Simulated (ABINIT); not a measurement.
Two runs on MoSe2 (P6_3/mmc).

The database entry behind the starting cell has ideal inner coordinates that were not refined, so it need not match the best structure at ambient conditions.

```xyz
6
Lattice="3.2880 0.0000 0.0000 -1.6440 2.8475 0.0000 0.0000 0.0000 12.9000" Properties=species:S:1:pos:R:3 pbc="T T T"
Mo    0.0000    1.8983    3.2250
Mo    1.6440    0.9492    9.6750
Se    0.0000    1.8983    8.0625
Se    1.6440    0.9492    1.6125
Se    0.0000    1.8983   11.2875
Se    1.6440    0.9492    4.8375
```

The cell and positions come from the Crystallography Open Database and are kept as given unless a step says otherwise.

The first (ABINIT, G0W0 on PBE, norm-conserving files, 3×3×1 mesh, 148 bands, screening to 103.4 eV, Godby-Needs plasmon pole) moved the gap on the mesh from 0.89 eV to 1.47 eV.

Q: What gap does the second give (ABINIT, evGW on PBE, norm-conserving files, 3×3×1 mesh, 148 bands, screening to 103.4 eV, Godby-Needs plasmon pole, carried to self-consistency)?

1.61 eV, that is +0.14 eV from the first. Updating W too weakens the screening and widens the gap further.

The 3×3×1 mesh is coarse for this cell, which bears on the long-range parts of exchange and screening.

In the updated screening the q = 0 part is built from Kohn-Sham bands under a rigid shift, the other q from the quasiparticle levels.

Measured cost of this study's runs, whether or not they are used above (ABINIT, PBE, MoSe2, 6 atoms, cutoff 48 Ha), on shared hosts:

| run | k-mesh | bands | screening cutoff | frequencies | hardware | runs | wall time |
| --- | --- | --- | --- | --- | --- | --- | --- |
| SCF | 6×6×2 | – | – | – | 4 MPI ranks of Arm Neoverse V1 | 1 | 3.6 min |
| states at fixed density | 3×3×1 | 162 | – | – | 3 MPI ranks of Arm Neoverse V1 | 1 | 1.7 min |
| screening | 3×3×1 | 148 | 3.8 Ha | plasmon pole | 4 MPI ranks of Arm Neoverse V1 | 1 | 74 s |
| G0W0 self-energy | 3×3×1 | 148 | 3.8 Ha | plasmon pole | 4 MPI ranks of Arm Neoverse V1 | 1 | 13 s |
| screening, one cycle | 3×3×1 | 148 | 3.8 Ha | plasmon pole | 4 MPI ranks of Arm Neoverse V1 | 4 | 23 to 58 s each |
| evGW self-energy, one cycle | 3×3×1 | 148 | 3.8 Ha | plasmon pole | 4 MPI ranks of Arm Neoverse V1 | 2 | 64 s each |

Each time is that of one step. Some steps read the files of earlier runs, which need not all be listed here.

[Paths, hosts, dates, memory and timing lines, banners, echoed tables and standing remarks are left out of the program output.]

[Logs are printed without paths, hosts, clocks, repeated set-up lines and the standing remarks that a program may print on its own settings, such as how far it seeks lower states.]

[Runs of the session that timed out or met a known fault of the program may be left out.]

[Hosts, paths, dates, database ids (printed as entryN), source tags and the programs' standing remarks are cut or masked in the printed files.]

[G0W0 gaps are taken among the corrected bands and points alone; a level outside them can change the order at an edge.]

[Where the unnamed code stands beside ABINIT at settings called matched, ABINIT's density can come from a denser mesh and the files from another edition; pairs whose starting gaps differed by over 0.03 eV were left out, so agreement reads better than it is.]
